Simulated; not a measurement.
**CoS2 monolayer: parallel and opposed starts**

Aim: find out whether CoS2 monolayer keeps magnetic moments.

Main program and level: unnamed code; PBEsol with U = 3.85 eV on Co d, ortho-atomic projectors; plane waves, U on orthogonalised atomic orbitals unless named otherwise, collinear spin, no spin–orbit coupling.

Most raw output is cut from this account.

## 1. The starting structure

The cell holds 3 atoms: 1 Co and 2 S. Cell: a = 3.210 Å, b = 3.210 Å, c = 17.539 Å, α = 90.0°, β = 90.0°, γ = 120.0°. It derives from CoS2. one layer cut from the bulk crystal, unrelaxed, 15 A of vacuum. Vacuum lies along c.

The cell comes from a database of computed structures, and need not be the one that the compound takes in experiment.

## 2. Probe run

One run in the crystal's own cell, under PBEsol with U = 3.85 eV on Co d, ortho-atomic projectors, shows which elements keep a moment. Transition or f elements with 0.3 μB or more enter the spin model; moments induced on other atoms do not.

File input.yaml:

```yaml
crystal:
  lattice:
    - [3.209725853, 0.0, 0.0]
    - [-1.604862926, 2.779704128, 0.0]
    - [0.0, 0.0, 17.538735]
  atoms:
    - { symbol: Co, position: [0.0, 0.0, 0.5], spin: 3.0 }
    - { symbol: S, position: [0.333333333, 0.666666667, 0.572375] }
    - { symbol: S, position: [0.666666667, 0.333333333, 0.427625] }
magnetization:
  spin_polarized: true
kpoints:
  mp_grid: { grid: [9, 9, 1] }
hamiltonian:
  xc: pbesol
  hubbard:
    sites: [{ species: Co, l: d, u_eff: 3.85 }]
    projectors: ortho-atomic
scf:
  occupations: { method: fermi_dirac, width: 0.05 }
output:
  eigenvalues: true
```

The run is started by

```
$ dft run input.yaml --threads 4 --pin off --max-ram 8192MiB --backend cpu --events-out ev --progress --plain --runs-dir out
```

It took 9.7 s on 4 threads of AMD EPYC 9R14 (Zen 4), shared host; peak memory 0.63 GiB; 31 s of CPU time.

No atom keeps a moment above 0.05 μB.

The run ends non-magnetic; no element reaches 0.3 μB.

## 3. Parallel start

The parallel start is run again with a narrower occupation width, which is kinder to small moments.

Edit input.yaml of step 2 so:

```diff
@@ -19,3 +19,3 @@
 scf:
-  occupations: { method: fermi_dirac, width: 0.05 }
+  occupations: { method: fermi_dirac, width: 0.04 }
 output:
```

Wall time 8.7 s (4 threads); peak memory 0.65 GiB.

No atom keeps a moment above 0.05 μB.

The run ends non-magnetic.

## 4. Compensated q=(0,1/2,0) +− start

Some crystals lose a parallel moment but keep an opposed one, so this pattern is tried.

input.yaml, the sections that differ from step 3:

```yaml
crystal:
  lattice:
    - [3.209725853, 0.0, 0.0]
    - [-3.209725852, 5.559408256, 0.0]
    - [0.0, 0.0, 17.538735]
  atoms:
    - { symbol: Co, position: [0.0, 0.0, 0.5], spin: 3.0 }
    - { symbol: Co, position: [0.0, 0.5, 0.5], spin: -3.0 }
    - { symbol: S, position: [0.333333333, 0.3333333335, 0.572375] }
    - { symbol: S, position: [0.333333333, 0.8333333335, 0.572375] }
    - { symbol: S, position: [0.666666667, 0.1666666665, 0.427625] }
    - { symbol: S, position: [0.666666667, 0.6666666665, 0.427625] }
kpoints:
  mp_grid: { grid: [10, 5, 1] }
output:
  eigenvalues: true
  write_density: true
  write_potential: true
  elf: true
  volumetric_format: npy
# magnetization, hamiltonian, scf: as in step 3
```

Run time: 47 s. Hardware: 4 threads; peak memory 1.4 GiB.

No atom keeps a moment above 0.05 μB.

The run ends non-magnetic.

## 5. Outcome

* start “parallel +”: non-magnetic
* start “compensated q=(0,1/2,0) +−”: non-magnetic

In words: CoS2 monolayer keeps no moment at this level from any start that finished.

[Logs and program files are shortened in this print: banners, set-up blocks, solver, clock and traceback lines can be left out without a mark of their own.]

[Logs are printed without paths, hosts, clocks, repeated set-up lines and the standing remarks that a program may print on its own settings, such as how far it seeks lower states.]

[Hosts, paths, dates, database ids (printed as entryN), source tags and the programs' standing remarks are cut or masked in the printed files.]

[Where a cell is said to come from a database of computed structures, the database is the Materials Project.]
